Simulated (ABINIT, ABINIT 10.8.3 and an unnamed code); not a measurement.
# GeSe (Pnma): one GW calculation in two programs

At matched settings, how closely do two programs agree for GeSe (Pnma)?

Method: PBE and many-body steps on it, plane waves, in ABINIT 10.8.3 and the unnamed code.

The database entry behind the starting cell differs from later determinations by our own check (about 0.3 % short), so it need not match the best structure at ambient conditions.

### Step 1. Starting point

It takes space group Pnma (No. 62, orthorhombic). The conventional cell has a = 10.790 Å, b = 3.820 Å, c = 4.380 Å, α = 90.00°, β = 90.00°, γ = 90.00°. Nearest to Ge lie 3 Se at 2.54 to 2.58 Å. Nearest to Se lie 3 Ge at 2.54 to 2.58 Å. Farther neighbours and most contacts between anions are not listed.

The cell and positions come from the Crystallography Open Database and are kept as given unless a step says otherwise.

### Step 2. Empty states on the mesh, 1×4×4 mesh, 225 bands

This step: ABINIT 10.8.3; DFT, PBE, plane waves, norm-conserving pseudopotentials.

The sums over transitions need many empty states on a uniform mesh; this step solves for them.

Input file run.abi:

```
acell 3*1.0 Angstrom
rprim 
  10.790000000000 0.000000000000 0.000000000000
  0.000000000000 3.820000000000 0.000000000000
  0.000000000000 0.000000000000 4.380000000000
ntypat 2
znucl 32 34
natom 8
typat 1 1 1 1 2 2 2 2
xred 
  0.121000000000 0.750000000000 0.894000000000
  0.621000000000 0.750000000000 0.606000000000
  0.379000000000 0.250000000000 0.394000000000
  0.879000000000 0.250000000000 0.106000000000
  0.852000000000 0.750000000000 0.497000000000
  0.352000000000 0.750000000000 0.003000000000
  0.648000000000 0.250000000000 0.997000000000
  0.148000000000 0.250000000000 0.503000000000
pp_dirpath "pseudos"
pseudos "Ge.upf, Se.upf"
ecut 56
ngkpt 1 4 4
nshiftk 1
shiftk 0 0 0
kptopt 1
chksymbreak 0
iscf -2
irdden 1
istwfk *1
nband 225
nbdbuf 20
tolwfr 1e-09
nstep 60
prtvol 0
indata_prefix "in"
outdata_prefix "out"
tmpdata_prefix "tmp"
```

Command:

```bash
$ OMP_NUM_THREADS=1 mpirun -n 4 abinit run.abi > log
```

Numbers of over 12 decimals in the logs are rounded to 6 here.

What it wrote:

```text
.Version 10.8.3 of ABINIT. v10.8.2 released Aug 2026.

 Symmetries : space group Pn m a (# 62); Bravais oP (primitive ortho.)
[... echo of the input left out ...]
== DATASET  1 ==================================================================
-   mpi_nproc: 4, omp_nthreads: 1 (-1 if OMP is not activated)

--- !DatasetInfo
iteration_state: {dtset: 1, }
dimensions: {natom: 8, nkpt: 9, mband: 225, nsppol: 1, nspinor: 1, nspden: 1, mpw: 24448, }
cutoff_energies: {ecut:  56.0, pawecutdg:  -1.0, }
[...]
1.59355    1.60763    1.61302    1.63123    1.63272    1.63642    1.64580    1.64667
   1.65765    1.66019    1.66992    1.67057    1.67285    1.67760    1.68000    1.68114
   1.69143
 prteigrs : prtvol=0 or 1, do not print more k-points.

== END DATASET(S) ==============================================================
================================================================================

 -outvars: echo values of variables after computation  --------
            nband         225
             nkpt           9
          spgroup          62
 [... the other variables as echoed above ...]

 Calculation completed.
```

This step gave:

* gap: 0.7380 eV
* k of the valence top: 0, 0, 0
* k of the conduction bottom: 0, 0, 0
* least direct gap: 0.7380 eV
* k points computed: 9
* lowest point of the top converged band, above the valence top: 34.97 eV

On this mesh the gap is 0.738 eV.

The density comes from a self-consistent run that is not shown.

### Step 3. Screening, 1×4×4 mesh, 138 bands, screening to 98 eV

The RPA dielectric matrix is built and inverted for each q.

This step: RPA screening on PBE, plane waves, norm-conserving pseudopotentials.

Changes to run.abi since step 2:

```diff
@@ -26,10 +26,11 @@
 chksymbreak 0
-iscf -2
-irdden 1
 istwfk *1
-nband 225
-nbdbuf 20
-tolwfr 1e-09
-nstep 60
-prtvol 0
+occopt 1
+irdwfk 1
+optdriver 3
+nband 138
+ecuteps 3.6
+inclvkb 2
+awtr 1
+symchi 1
 indata_prefix "in"
```

What it wrote:

```text
.Version 10.8.3 of ABINIT. v10.8.2 released Aug 2026.

 Symmetries : space group Pn m a (# 62); Bravais oP (primitive ortho.)
[... echo of the input left out ...]
== DATASET  1 ==================================================================
-   mpi_nproc: 4, omp_nthreads: 1 (-1 if OMP is not activated)

--- !DatasetInfo
iteration_state: {dtset: 1, }
dimensions: {natom: 8, nkpt: 9, mband: 138, nsppol: 1, nspinor: 1, nspden: 1, mpw: 24448, }
cutoff_energies: {ecut:  56.0, pawecutdg:  -1.0, }
electrons: {nelect:   1.84000000E+02, charge:   0.00000000E+00, occopt:   1.00000000E+00, tsmear:   1.00000000E-02, }

 SCREENING: Calculation of the susceptibility and dielectric matrices

 Based on a program developped by R.W. Godby, V. Olevano, G. Onida, and L. Reining.
 Incorporated in ABINIT by V. Olevano, G.-M. Rignanese, and M. Torrent.
.Using double precision arithmetic ; gwpc =  8

[... cell and pseudopotentials left out ...]
--------------------------------------------------------------------------------

 ==== K-mesh for the wavefunctions ====
 Number of points in the irreducible wedge :     9
[... list of points left out ...]
 Together with  8 symmetry operations and time-reversal symmetry
 yields    16 points in the full Brillouin Zone.

 ==== Q-mesh for the screening function ====
 Number of points in the irreducible wedge :     9
[... list of points left out ...]
 Together with  8 symmetry operations and time-reversal symmetry
 yields    16 points in the full Brillouin Zone.

 setmesh: FFT mesh size selected  =    90x   32x   36
          total number of points  =       103680

 vcoul_init : cutoff-mode = AUXILIARY_FUNCTION
 q-points for optical limit:   1
     1)      0.000010    0.000020    0.000030

- screening: taking advantage of time-reversal symmetry
- Maximum band index for partially occupied states nbvw = 92
- Remaining bands to be divided among processors   nbcw = 46
- Number of bands treated by each node ~11

 Number of electrons calculated from density =  184.0000; Expected =  184.0000
 average of density, n =  0.151030
 r_s =    1.1649
 omega_plasma =   37.4875 [eV]

 calculating chi0 at frequencies [eV] :
  1    0.000000E+00    0.000000E+00
  2    0.000000E+00    3.748752E+01

--------------------------------------------------------------------------------
  q-point number  1        q = ( 0.000000, 0.000000, 0.000000) [r.l.u.]
--------------------------------------------------------------------------------
[... chi0 elements left out ...]
 For q-point:  0.000010 0.000020 0.000030
  dielectric constant =  13.9692
  dielectric constant without local fields =  16.1850

  Average fulfillment of the sum rule on Im[epsilon] for q-point    1 :     16.02  [%]
[... wings left out ...]
  q-point number  2        q = ( 0.000000, 0.250000, 0.000000) [r.l.u.]
--------------------------------------------------------------------------------
[... chi0 elements left out ...]
  Average fulfillment of the sum rule on Im[epsilon] for q-point    2 :     17.65  [%]

 [... 7 further q-points ...]
```

Numbers from this step:

```
ε∞ with local fields, on this mesh, along the program's q direction : 13.97
the same without local fields                                       : 16.18
plasma frequency                                                    : 37.49 eV
plane waves in the screening matrix                                 : 397
```

Local fields lower ε∞ by 14 %. On a Γ-centred mesh this coarse the value itself is usually too large, while a short band sum pulls it down.

### Step 4. ABINIT, norm-conserving, Godby-Needs plasmon pole

The self-energy is evaluated for the states that the input lists, and the levels follow from it, in one-shot runs by the linearised quasiparticle equation.

This step: G0W0 on PBE, plane waves, norm-conserving pseudopotentials.

Changes to run.abi since step 3:

```diff
@@ -29,8 +29,15 @@
 irdwfk 1
-optdriver 3
+optdriver 4
 nband 138
+gwcalctyp 0
+ecutsigx 56
+symsigma 1
+nkptgw 1
+kptgw 
+  0.0000000000 0.0000000000 0.0000000000
+bdgw 
+  91 94
 ecuteps 3.6
-inclvkb 2
-awtr 1
-symchi 1
+irdscr 1
+ppmodel 1
 indata_prefix "in"
```

What it wrote:

```text
.Version 10.8.3 of ABINIT. v10.8.2 released Aug 2026.

 Symmetries : space group Pn m a (# 62); Bravais oP (primitive ortho.)
[... echo of the input left out ...]
== DATASET  1 ==================================================================
-   mpi_nproc: 4, omp_nthreads: 1 (-1 if OMP is not activated)

--- !DatasetInfo
iteration_state: {dtset: 1, }
dimensions: {natom: 8, nkpt: 9, mband: 138, nsppol: 1, nspinor: 1, nspden: 1, mpw: 24448, }
cutoff_energies: {ecut:  56.0, pawecutdg:  -1.0, }
electrons: {nelect:   1.84000000E+02, charge:   0.00000000E+00, occopt:   1.00000000E+00, tsmear:   1.00000000E-02, }

 SIGMA: Calculation of the GW corrections

 Based on a program developped by R.W. Godby, V. Olevano, G. Onida, and L. Reining.
 Incorporated in ABINIT by V. Olevano, G.-M. Rignanese, and M. Torrent.
.Using double precision arithmetic ; gwpc =  8

[... cell and pseudopotentials left out ...]
--------------------------------------------------------------------------------

 ==== K-mesh for the wavefunctions ====
 Number of points in the irreducible wedge :     9
[... list of points left out ...]
 Together with  8 symmetry operations and time-reversal symmetry
 yields    16 points in the full Brillouin Zone.

 ==== Q-mesh for screening function ====
 Number of points in the irreducible wedge :     9
[... list of points left out ...]
 Together with  8 symmetry operations and time-reversal symmetry
 yields    16 points in the full Brillouin Zone.

 vcoul_init : cutoff-mode = AUXILIARY_FUNCTION
 q-points for optical limit:   1
     1)      0.000010    0.000020    0.000030
 setmesh: FFT mesh size selected  =   144x   50x   60
          total number of points  =       432000

 Number of electrons calculated from density =  184.0000; Expected =  184.0000
 average of density, n =  0.151030
 r_s =    1.1649
 omega_plasma =   37.4875 [eV]

 === KS Band Gaps ===
  >>>> For spin  1
   Minimum direct gap =   0.7378 [eV], located at k-point      :   0.0000  0.0000  0.0000
   Fundamental gap    =   0.7378 [eV], Top of valence bands at :   0.0000  0.0000  0.0000
                                       Bottom of conduction at :   0.0000  0.0000  0.0000
 SIGMA fundamental parameters:
 PLASMON POLE MODEL  1
 number of plane-waves for SigmaX                24355
 number of plane-waves for SigmaC and W            397
 number of plane-waves for wavefunctions         24355
 number of bands                                   138
 number of independent spin polarizations            1
 number of spinorial components                      1
 number of k-points in IBZ                           9
 number of q-points in IBZ                           9
 number of symmetry operations                       8
 number of k-points in BZ                           16
 number of q-points in BZ                           16
 number of frequencies for dSigma/dE                 9
 frequency step for dSigma/dE [eV]                0.25
 number of omega for Sigma on real axis              0
 max omega for Sigma on real axis  [eV]           0.00
 zcut for avoiding poles [eV]                     0.10

 EPSILON^-1 parameters (SCR file):
 dimension of the eps^-1 matrix on file            397
 dimension of the eps^-1 matrix used               397
 number of plane-waves for wavefunctions         24355
 number of bands                                   138
 number of q-points in IBZ                           9
 number of frequencies                               2
 number of real frequencies                          1
 number of imag frequencies                          1

 matrix elements of self-energy operator (all in [eV])

 Perturbative Calculation

--- !SelfEnergy_ee
iteration_state: {dtset: 1, }
kpoint     : [   0.000,    0.000,    0.000, ]
spin       : 1
KS_gap     :    0.738
QP_gap     :    1.078
Delta_QP_KS:    0.341
data: !SigmaeeData |
     Band     E0 <VxcDFT>   SigX SigC(E0)      Z dSigC/dE  Sig(E)    E-E0       E
       91   5.337 -13.588 -15.521   2.463   0.787  -0.270 -13.171   0.418   5.754
       92   6.069 -14.202 -15.764   2.264   0.791  -0.264 -13.646   0.556   6.625
       93   6.807 -11.481  -7.562  -2.797   0.799  -0.252 -10.584   0.897   7.703
       94   8.824 -11.341  -7.325  -2.829   0.805  -0.243 -10.385   0.956   9.780

== END DATASET(S) ==============================================================
================================================================================

 -outvars: echo values of variables after computation  --------
           etotal      0.0000000000E+00
            nband         138
             nkpt           9
          spgroup          62
 [... the other variables as echoed above ...]

 Calculation completed.
```

This step gave:

```yaml
g0w0_gap_on_the_points_computed: 1.078 eV
starting_gap_on_the_mesh: 0.7380 eV
k_of_the_valence_top: 0, 0, 0
k_of_the_conduction_bottom: 0, 0, 0
z_at_the_valence_top: 0.791
z_at_the_conduction_bottom: 0.799
least_direct_g0w0_gap_on_the_computed_points: 1.078 eV
```

The gap on the mesh goes from 0.74 eV to 1.08 eV, a correction of +0.34 eV.

### Step 5. The unnamed code, norm-conserving, Godby-Needs plasmon pole

This step: unnamed code; G0W0 on PBE, plane waves, norm-conserving pseudopotentials.

Now the one-shot GW correction: screening in the RPA, then the self-energy of the levels asked for.

Input file input.yaml:

```yaml
crystal:
  lattice:
    - [10.79, 0.0, 0.0]
    - [0.0, 3.82, 0.0]
    - [0.0, 0.0, 4.38]
  atoms:
    - { symbol: Ge, position: [0.121, 0.75, 0.894] }
    - { symbol: Ge, position: [0.621, 0.75, 0.606] }
    - { symbol: Ge, position: [0.379, 0.25, 0.394] }
    - { symbol: Ge, position: [0.879, 0.25, 0.106] }
    - { symbol: Se, position: [0.852, 0.75, 0.497] }
    - { symbol: Se, position: [0.352, 0.75, 0.003] }
    - { symbol: Se, position: [0.648, 0.25, 0.997] }
    - { symbol: Se, position: [0.148, 0.25, 0.503] }
kpoints:
  mp_grid: { grid: [1, 4, 4] }
hamiltonian:
  xc: pbe
  pseudopotentials: { kind: nc, accuracy: stringent }
scf:
  occupations: { method: fixed }
gw:
  n_empty_bands: 46
  ecut_chi: 97.96
  qp_bands: [v2, c2]
  qp_kpoints: [[0.0, 0.0, 0.0]]
  screening: { model: godby_needs }
  pair_densities: pseudo
  plasmon_pole_fit_frequency: 37.4875
basis:
  ecutwfc: 1523.84
```

Command:

```bash
$ dft run input.yaml --threads 4 --pin off --max-ram 14745MiB --backend cpu --events-out ev --progress --plain --runs-dir out
```

What it wrote:

```text
Warning: basis.ecutwfc = 1523.84 eV is below the records' recommended 1687.105947 eV, and the density's cutoff is lower with it unless basis.ecutrho_ratio is high enough to keep the records' density cutoff: compare with a run at a higher cutoff
Engine: dft, aarch64-unknown-linux-gnu
Pseudopotentials: kind: nc
Pseudopotential: Ge, nc, valence charge 22, recommended cutoff 1687.105947 eV (normal), Ge.nc.paw (PseudoDojo's, or run here from an input of PseudoDojo's; its table is named by hamiltonian.pseudopotentials.accuracy)
Pseudopotential: Se, nc, valence charge 24, recommended cutoff 1414.992085 eV (normal), Se.nc.paw (PseudoDojo's, or run here from an input of PseudoDojo's; its table is named by hamiltonian.pseudopotentials.accuracy)
Functional definition: PBE
  parameter kappa = 0.804
  parameter beta = 0.066725
  exchange = pbe_x(kappa = kappa, mu = beta*pi^2/3)
  correlation = pbe_c(beta = beta)
Crystal: 8 atoms, lattice volume = 180.534 Å³
Basis set: ecut = 1523.84 eV, 24355 PW (Γ)
Bands: 111, of which v1, the nominal top of the filled ones, is band 92 counted from 1 (91 counted from 0)
Symmetry: 8 space group operations
Space group: Pnma (ITA 62), of the structure as read, at distance tolerance 5.7e-5 Å
k-points: 9 of 16
Non-local potential: Ge, projectors of the file, l = 0: 2, l = 1: 2, l = 2: 2
Non-local potential: Se, projectors of the file, l = 0: 2, l = 1: 2, l = 2: 2
Initial density: superposition of atomic densities (chi_scale 0.1, normalization cell, long waves kept (reshape's long-wave potential 0.03 eV rms))
Initial wavefunctions: pseudopotential atomic-orbital guess
Functional: x = pbe(κ = 0.804, μ = 0.219515), c = pbe(β = 0.066725)
SCF iter   1: F=—  HF=-67262.384294 eV  |F-HF|=—  |Δ(HF+E_count)|=         —  Δρ=8.27e-2  dr2=1.51e1  ethr=3.10e-3  ⟨swp⟩=4.8  Hψ=2936  notcnv=0  defer=149
preconditioner: auto → Resta (q_TF=auto, 2.737 Å⁻¹)  ε∞=3.6  [insulator: Δε(μ)=0.304 eV  Ē_g=10.770 eV  n_scr=60 (ndim 8)  ℏωp=17.5 eV  f_vac=0.014  ε∞_Penn≈3.6]
SCF iter   2: F=—  HF=-67257.968059 eV  |F-HF|=—  |Δ(HF+E_count)|=    4.42e0  Δρ=2.47e-2  dr2=7.90e-1  ethr=3.10e-3  ⟨swp⟩=3.0  Hψ=1592  notcnv=0  defer=139
SCF iter   3: F=—  HF=-67257.777672 eV  |F-HF|=—  |Δ(HF+E_count)|=   1.90e-1  Δρ=1.19e-2  dr2=1.02e-1  ethr=4.29e-4  ⟨swp⟩=3.0  Hψ=1491  notcnv=0  defer=153
SCF iter   4: F=—  HF=-67257.764635 eV  |F-HF|=—  |Δ(HF+E_count)|=   1.30e-2  Δρ=3.02e-3  dr2=6.23e-3  ethr=5.53e-5  ⟨swp⟩=2.9  Hψ=1717  notcnv=0  defer=153
SCF iter   5: F=—  HF=-67257.763688 eV  |F-HF|=—  |Δ(HF+E_count)|=   9.47e-4  Δρ=8.18e-4  dr2=5.21e-4  ethr=3.39e-6  ⟨swp⟩=2.9  Hψ=1674  notcnv=0  defer=153
SCF iter   6: F=—  HF=-67257.764030 eV  |F-HF|=—  |Δ(HF+E_count)|=   3.42e-4  Δρ=2.08e-4  dr2=3.24e-5  ethr=2.83e-7  ⟨swp⟩=2.0  Hψ=1662  notcnv=0  defer=153
SCF iter   7: F=—  HF=-67257.764043 eV  |F-HF|=—  |Δ(HF+E_count)|=   1.34e-5  Δρ=5.89e-5  dr2=2.61e-6  ethr=1.76e-8  ⟨swp⟩=2.3  Hψ=1513  notcnv=0  defer=144
SCF iter   8: F=—  HF=-67257.764043 eV  |F-HF|=—  |Δ(HF+E_count)|=   1.48e-8  Δρ=1.26e-5  dr2=1.19e-7  ethr=1.42e-9  ⟨swp⟩=2.0  Hψ=1676  notcnv=0  defer=144
SCF iter   9: F=-67257.764043 eV  HF=-67257.764043 eV  |F-HF|=3.35e-10  |Δ(HF+E_count)|=   4.17e-8  Δρ=2.73e-6  dr2=5.63e-9  ethr=5.43e-11  ⟨swp⟩=12.3  Hψ=4459  notcnv=0
SCF 1 converged in 9 iterations: F = -67257.764043 eV  dr2 = 5.63e-9
NSCF: frozen V_eff on 9 k-points
G₀W₀ screening: q 1/9
[... further progress lines ...]
NSCF: frozen V_eff on 1 k-points
NSCF: frozen V_eff on 1 k-points
[...]
SCF converged after 9 iterations
Free energy (F): -67257.764043 eV
Harris-Foulkes:  -67257.764043 eV  (|F-HF|=3.35e-10)
Internal energy: -67257.764043 eV  (E = F + TS)
E sigma→0 (E₀):  -67257.764043 eV
Fermi energy:    10.384805 eV
--- Per-component energies (eV) ---
  E_band       = -10364.972902
  E_kinetic    = 30478.488601
  E_local      = -71660.494497  (includes V_loc(G=0)·N_el)
  E_nonlocal   = -17262.507470
  E_hartree    = 27564.414121
  E_xc         = -6135.078160
  E_vxc        = -7049.297685  (∫ρ·V_xc dr)
  E_ewald      = -30242.586638
  E_smearing   = -0.000000  (= −TS)
  E_closure    = -0.000000  (closes the sum)
  Σ components = -67257.764043   (vs F -67257.764043, Δ=0.00e0)
--- Band table (eV; the first three rows and the last of 9) ---
  k-point 0: bands = [... 88 lower, 9.1436, 9.3575, 9.6547, 10.3848, 11.1032, 13.1280, 13.2212, 13.2455, ... 15 higher]
  k-point 1: bands = [... 88 lower, 9.0965, 9.4553, 10.1363, 10.2420, 11.5110, 11.9932, 12.5658, 12.8691, ... 15 higher]
  k-point 2: bands = [... 88 lower, 9.4627, 9.4627, 10.0736, 10.0736, 11.8167, 11.8167, 12.5559, 12.5559, ... 15 higher]
  k-point 8: bands = [... 88 lower, 8.1940, 8.1940, 8.9146, 8.9146, 13.4305, 13.4305, 13.7506, 13.7506, ... 15 higher]
--- G₀W₀: ω_p = 37.4875 eV, 16 q-points, 46 empty bands' worth ---
  eigenvalues of the whole cell's RPA ε∞ on this k-mesh (on a slab, of 1 + 4πα/V) = 13.2169, 14.8040, 34.1232; static W/v taken at q = 0 is 0.039314
  GN-PPA: 981854/2552247 pairs with Re ω̃² < 0 across q-mesh
    ik  band        ε_KS         Σx   Σc(E_QP)       V_xc       Z   E_QP_lin       E_QP  E_QP is
     0    91      9.6547   -15.6587     2.4687   -13.5798  0.7854    10.0436    10.0446  root
     0    92     10.3848   -15.8942     2.2309   -14.1892  0.7884    10.9092    10.9107  root
     0    93     11.1032    -7.5800    -3.1097   -11.4859  0.7972    11.9034    11.8994  root
     0    94     13.1280    -7.3350    -3.1505   -11.3375  0.8034    13.9856    13.9799  root
```

The job ended after 70 s (4 threads; peak memory 2.3 GiB).

Numbers from this step:

```yaml
g0w0_gap_on_the_points_computed: 0.9886 eV
starting_gap_on_the_mesh: 0.7184 eV
z_at_the_valence_top: 0.7884
z_at_the_conduction_bottom: 0.7972
k_of_the_valence_top: 0, 0, 0
k_of_the_conduction_bottom: 0, 0, 0
gap_by_the_linearised_equation: 0.9942 eV
```

Against G0W0 in ABINIT (1×4×4 mesh, 138 bands, screening to 98 eV, Godby-Needs plasmon pole), the gap moves by −0.089 eV.

[end of part 1 of 2]

[Paths, hosts, dates, memory and timing lines, banners, echoed tables and standing remarks are left out of the program output.]

[Logs are printed without paths, hosts, clocks, repeated set-up lines and the standing remarks that a program may print on its own settings, such as how far it seeks lower states.]

[Runs of the session that timed out or met a known fault of the program may be left out.]

[Hosts, paths, dates, database ids (printed as entryN), source tags and the programs' standing remarks are cut or masked in the printed files.]

[G0W0 gaps are taken among the corrected bands and points alone; a level outside them can change the order at an edge.]

[Where the unnamed code stands beside ABINIT at settings called matched, ABINIT's density can come from a denser mesh and the files from another edition; pairs whose starting gaps differed by over 0.03 eV were left out, so agreement reads better than it is.]
